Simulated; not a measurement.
# The substitutional impurity Sc_C in C (Fd-3m) at charge +1, part 2 of 2

Wanted: the geometry of Sc_C at charge +1 in C (Fd-3m), and the states that it brings. We take a cell of 128 host atoms with 1 C taken out and 1 Sc put in.

Plane-wave PAW DFT, PBEsol; relaxation and single points of a defect supercell at fixed charge in a uniform background.

So far: The structure; Geometry, PBEsol.

## 3. Single point on the relaxed structure

Level of this step: plane-wave PAW DFT, PBEsol; single point of a charged defect supercell on the structure relaxed with PBEsol; PAW set soft_1.

The relaxed structure is kept and the sampling changed to a 2×2×2 shifted mesh. This run also reports how far each state near the gap is spread, and the spin density at the nuclei.

The sampling is now a 2×2×2 shifted mesh.

File qp1_M2.point/input.yaml:

```yaml
crystal:
  checkpoint: "../qp1_M2.relax.run"
  host: checkpoint
total_charge: 1
basis:
  ecutwfc: 420
  xc_grid: 2
hamiltonian:
  xc: pbesol
  pseudopotentials: { kind: paw, paw: { folder: soft_1 }, xc_functional: pbe }
kpoints:
  mp_grid: { grid: [2, 2, 2], shift: [0.5, 0.5, 0.5] }
magnetization:
  spin_polarized: true
  initial_magnetization: 2
  spin_locking: { lock_magnetization: hard }
scf:
  occupations: { method: fermi_dirac, width: 0.01 }
  max_iter: 60
output:
  forces: true
  eigenvalues: true
  charged_corrections:
    epsilon: 5.87
    static_epsilon: 5.87
    defect_position: [0.5, 0.5, 0.5]
  eigenstates: { localisation: true }
  populations: true
  efg: {}
checkpoint:
  read: "../qp1_M2.relax.run"
  write: "../qp1_M2.point.run"
  compress: false
  write_wavefunctions: false
  write_every: 100000
```

On the command line:

```bash
> dft run input.yaml --threads 4 --pin off --max-ram 15073MiB --backend cpu --events-out ev --progress --plain --runs-dir out
```

Numbers of over 12 decimals in the logs are rounded to 6 here.

The program printed:

```text
[...]
crystal.checkpoint: the structure is that of <dir>, a `relax` run, at its step 12: its result, under pbesol at a charge of 1 e; 128 atoms read, 0 with a starting moment; crystal.structure_sha256 for this input is
[...]
Crystal: 128 atoms, lattice volume = 718.100 Å³
Basis set: ecut = 420 eV, 14163 PW (Γ), exchange–correlation on 144×144×144 points (8 copies of the dense FFT grid, shifted against one another)
Bands: 388, of which v1, the nominal top of the filled ones, is band 259 counted from 1 (258 counted from 0)
Symmetry: 1 space group operations
[...]
k-points: 4 of 8 (time reversal used)
[...]
Starting moments: Σ|m| = 2 μB on 128 of 128 sites; this step starts from the density that it was given
[...]
SCF iter   8: F=-33440.758894 eV  HF=-33440.758894 eV  |F-HF|=4.40e-9  |Δ(HF+E_count)|=   4.71e-9  Δρ=4.81e-7 (↑3.15e-7 ↓4.81e-7)  dr2=5.59e-9  dr2_m=3.62e-10  M=2.000 μB ∫|m|=2.087 μB  ethr=2.58e-12  ⟨swp⟩=3.0  Hψ=5441  notcnv=0
SCF 1 converged in 8 iterations: F = -33440.758894 eV  dr2 = 5.59e-9
[...]
SCF converged after 8 iterations
Stability checked in part: among states of this total moment the steps that led to this state did not find it unstable. No probe was made; neither looks for a lower state of another moment (fixed_total_moment; see scf.lower_state_search)
Magnetization: 2.0000 μB (260.0000 up, 258.0000 down)
Absolute magnetization: 2.0904 μB (∫|ρ↑−ρ↓|, with the PAW one-centre terms)
[...]
Per-site moments (μB) at R_I (Å): [(-9.028275096727918e-6, 0.634079), (0.00108537, 0.633987), (-3.674735413752051e-5, 0.633041), [... 125 left out ...]
Free energy (F): -33440.758894 eV
[...]
Internal energy: -33440.758894 eV  (E = F + TS)
E sigma→0 (E₀):  -33440.758894 eV
Fermi energy:    14.197056 (↑ 15.797496, ↓ 14.133683) eV
[...]
--- Forces (eV/Å), atoms counted from 1 ---
  atom   1  C      0.02787370     0.02733278     0.02756103
  atom   2  C     -0.02976301    -0.02935045    -0.02879739
  [... 50 atoms left out ...]
  atom  53  C      0.03466241    -0.04681758    -0.04394056
  atom  54  C     -0.24286759     0.02678739     0.01550902
  [... 23 atoms left out ...]
  atom  78  C      0.03766111    -0.24549979     0.00998479
  [... 4 atoms left out ...]
  atom  83  C     -0.04988222    -0.05284501     0.02649835
  atom  84  C      0.02627047     0.00736002    -0.23571984
  atom  85  Sc     0.08808100     0.10284193     0.07656383
  atom  86  C      0.02728905     0.02295424     0.00309679
  atom  87  C      0.01853340     0.01779222    -0.08407457
  [... 5 atoms left out ...]
  atom  93  C      0.01329253    -0.08409552     0.01760476
  [... 23 atoms left out ...]
  atom 117  C     -0.09076540     0.01445340     0.01991643
  [... 11 atoms left out ...]
  max |Σ_I F_I| component: 7.34e-5 eV/Å
--- PAW observables at the nuclei: V_zz in 10²¹ V/m², potentials from the cell's mean, atoms counted from 1 ---
  [... 104 lines on atoms farther from the defect left out ...]
  atom  53  C  V_zz =    -0.630757   η = 0.1702   by run symmetry: allowed
            electrostatic potential = -418.798482 V   contact ρ = 860.002963 e/Å³   contact ρ_s (e/Å³): all electrons -0.047793, valence -0.040397
  atom  54  C  V_zz =    -2.393969   η = 0.4521   by run symmetry: allowed
[...]
atom  78  C  V_zz =    -2.394041   η = 0.4524   by run symmetry: allowed
[...]
atom  83  C  V_zz =    -0.629814   η = 0.1640   by run symmetry: allowed
[...]
atom  84  C  V_zz =    -2.396403   η = 0.4508   by run symmetry: allowed
[...]
atom  85  Sc V_zz =    -2.388308   η = 0.0107   by run symmetry: allowed
[...]
atom  86  C  V_zz =    -4.049396   η = 0.0012   by run symmetry: allowed
[...]
atom  87  C  V_zz =    -0.516468   η = 0.3400   by run symmetry: allowed
[...]
atom  93  C  V_zz =    -0.518060   η = 0.3390   by run symmetry: allowed
[...]
atom 117  C  V_zz =    -0.519193   η = 0.3364   by run symmetry: allowed
[...]
--- Charged-cell corrections in eV (Makov–Payne, q = +1.000 e, ε = 5.870) ---
[...]
E_corr1          = +0.395605  (monopole, q²α_M/2εL)
[...]
--- Band table (eV; the first three rows and the last of 8) ---
[...]
[... further k-points left out ...]
--- Löwdin populations: 128 sites ---
  site symbol       q [e]    m [muB]
     0      C      3.9822    -0.0001
     1      C      3.9818     0.0019
  [... 50 atoms left out ...]
    52      C      3.9836     0.0048
    53      C      4.0491     0.3107
  [... 23 atoms left out ...]
    77      C      4.0494     0.3104
  [... 4 atoms left out ...]
    82      C      3.9836     0.0048
    83      C      4.0492     0.3102
    84     Sc     10.3646     0.4196
    85      C      4.2326     0.0240
    86      C      3.9738     0.0050
  [... 5 atoms left out ...]
    92      C      3.9737     0.0050
  [... 23 atoms left out ...]
   116      C      3.9737     0.0050
  [... 11 atoms left out ...]
  spilling = 0.003277 (of n_electrons = 518.000000)
```

Wall time 3.9 min (4 threads of Arm Neoverse V2, shared host); peak memory 5.6 GiB; 14 min of CPU time.

Under PBEsol at a 2×2×2 shifted mesh the largest force component on this structure is 0.25 eV/Å, so it isn't at rest in these settings.

States next to the filling edge at the first k-point, on the run's own zero (eigenstates.tsv). The participation number counts the atoms that a state is spread over, of 128; bands count from 0.

```
spin  band  energy (eV)  occupation  participation  largest share on  share
down   252       12.424        1.00          113.2                C2   0.02
down   253       12.818        1.00          100.1               C86   0.03
down   254       13.260        1.00           14.5              Sc85   0.12
down   255       13.338        1.00          102.0               C78   0.03
down   256       13.339        1.00          102.3               C54   0.03
down   257       13.812        1.00            8.5               C86   0.30
down   258       14.462        0.00           10.3              Sc85   0.19
down   259       14.467        0.00           10.3               C54   0.22
down   260       17.709        0.00            4.7              Sc85   0.45
down   261       17.710        0.00            4.7              Sc85   0.45
down   262       18.146        0.00           50.6              Sc85   0.11
  up   254       12.890        1.00           68.8               C86   0.06
  up   255       13.232        1.00           67.1               C78   0.06
  up   256       13.233        1.00           67.5               C54   0.07
  up   257       13.695        1.00            7.0               C86   0.34
  up   258       13.974        1.00           17.8              Sc85   0.14
  up   259       13.978        1.00           17.8               C54   0.16
  up   260       17.533        0.00            4.1              Sc85   0.49
  up   261       17.533        0.00            4.1              Sc85   0.49
  up   262       18.037        0.00           30.4              Sc85   0.15
  up   263       18.038        0.00           30.7              Sc85   0.15
  up   264       18.189        0.00           82.6              Sc85   0.05
```

Under PBEsol at the first k-point of a 2×2×2 shifted mesh, the highest filled state is spin up, spread over 18 of 128 atoms, and the lowest empty one, 0.48 eV above it, is spin down, spread over 10 of 128 atoms.

Valence electrons by atom (Löwdin), nearest atoms first, with the excess over far atoms of the same element, which can also hold differences between inequivalent host sites (the log counts sites from 0):

```
atom  distance from the centre (Å)  electrons  excess
Sc85                          0.41     10.365       -
 C86                          1.64      4.233   0.250
 C84                          1.96      4.049   0.067
 C54                          1.96      4.049   0.067
 C78                          1.97      4.049   0.067
 C93                          2.51      3.974  -0.008
C117                          2.52      3.974  -0.008
 C87                          2.52      3.974  -0.008
```

The largest moments in the atoms' spheres: Sc85 0.23, C54 0.15, C78 0.15, C84 0.15, C30 0.02, C24 0.02 μB.

Isotropic hyperfine couplings from the contact spin densities (Fermi contact term with core polarisation, no dipolar part), the largest:

```
atom  isotope  distance from the centre (Å)  contact spin density (e/Å³)  A (MHz)
Sc85     45Sc                          0.41                         1.07     85.9
 C54      13C                          1.96                        0.143     11.9
 C78      13C                          1.97                        0.142     11.9
 C84      13C                          1.96                        0.142     11.9
 C90      13C                          3.92                        0.105      8.7
 C30      13C                          3.92                        0.105      8.7
 C72      13C                          3.92                        0.104      8.7
 C24      13C                          3.92                        0.104      8.7
C102      13C                          3.92                        0.104      8.7
C114      13C                          3.92                        0.104      8.7
```

From the caveats of place-levels on the PBEsol run of this state at a 2×2×2 shifted mesh, each cut to its opening words:

- charge +1 (2 μB): it parts from the run at its places by a charge that spreads by about 1.5 Å along one vector (1.4 Å or more is wide), by its potential at epsilon 5.87, taken [...]

## 4. Results

| Quantity | Value |
| --- | --- |
| charge | +1 |
| total moment | 2.00 μB, locked in the input |
| energy over the lowest state of this charge, uncorrected | 0.16 eV |
| energy gained in the first finished relaxation of this state as set up | 24.24 eV, from the randomly displaced start |
| largest displacement from the ideal sites | 0.43 Å |
| neighbours of Sc85 | C 1.88, C 1.88, C 1.88, C 2.05, C 2.24, C 2.24, C 2.24 Å |
| correction by place-levels, image charge and alignment (PBEsol) | 0.56 eV |
| move of Sc85 off its site | 0.41 Å |
| highest filled state at the first k-point | spin up, spread over 18 of 128 atoms |
| lowest empty state at the first k-point | 0.48 eV above it, spin down, spread over 10 of 128 atoms |

In words: At charge +1 the cell relaxes by 24.24 eV from its start (a figure that depends in part on that start) in its first finished relaxation; after the last one (PBEsol) atoms stand up to 0.43 Å from the ideal sites; at the first k-point the highest filled state is spread over 18 of 128 atoms and the lowest empty one lies 0.48 eV above it. place-levels (PBEsol) holds charge +1 at 0 μB (lowest) and 2 μB (0.17 eV over the lowest), and puts (+1/0) at 0.51 eV above the valence top, with a gap of 4.02 eV. Another run of this charge, with another spin or start, lies 0.16 eV lower under PBEsol at a 2×2×2 shifted mesh, a margin that sampling or further relaxation can turn. The energy fell by 24.236 eV from the randomly displaced start; against the sites as typed, C54 ends farthest off, by 0.43 Å, once the mean shift is taken out. Keep in mind: PBEsol makes the gap too small and tends to spread out bound carriers; force components of up to 0.25 eV/Å remain in a run at the final settings.

[Logs are printed without paths, hosts, clocks, repeated set-up lines and the standing remarks that a program may print on its own settings, such as how far it seeks lower states.]

[Hosts, paths, dates, database ids (printed as entryN), source tags and the programs' standing remarks are cut or masked in the printed files.]

[A defect's name tells the site on which it was built; relaxed atoms can leave that site.]

[For some hosts the program warned that the k-mesh of the response run may be too coarse for force constants and the static dielectric constant; such warnings are not shown here.]
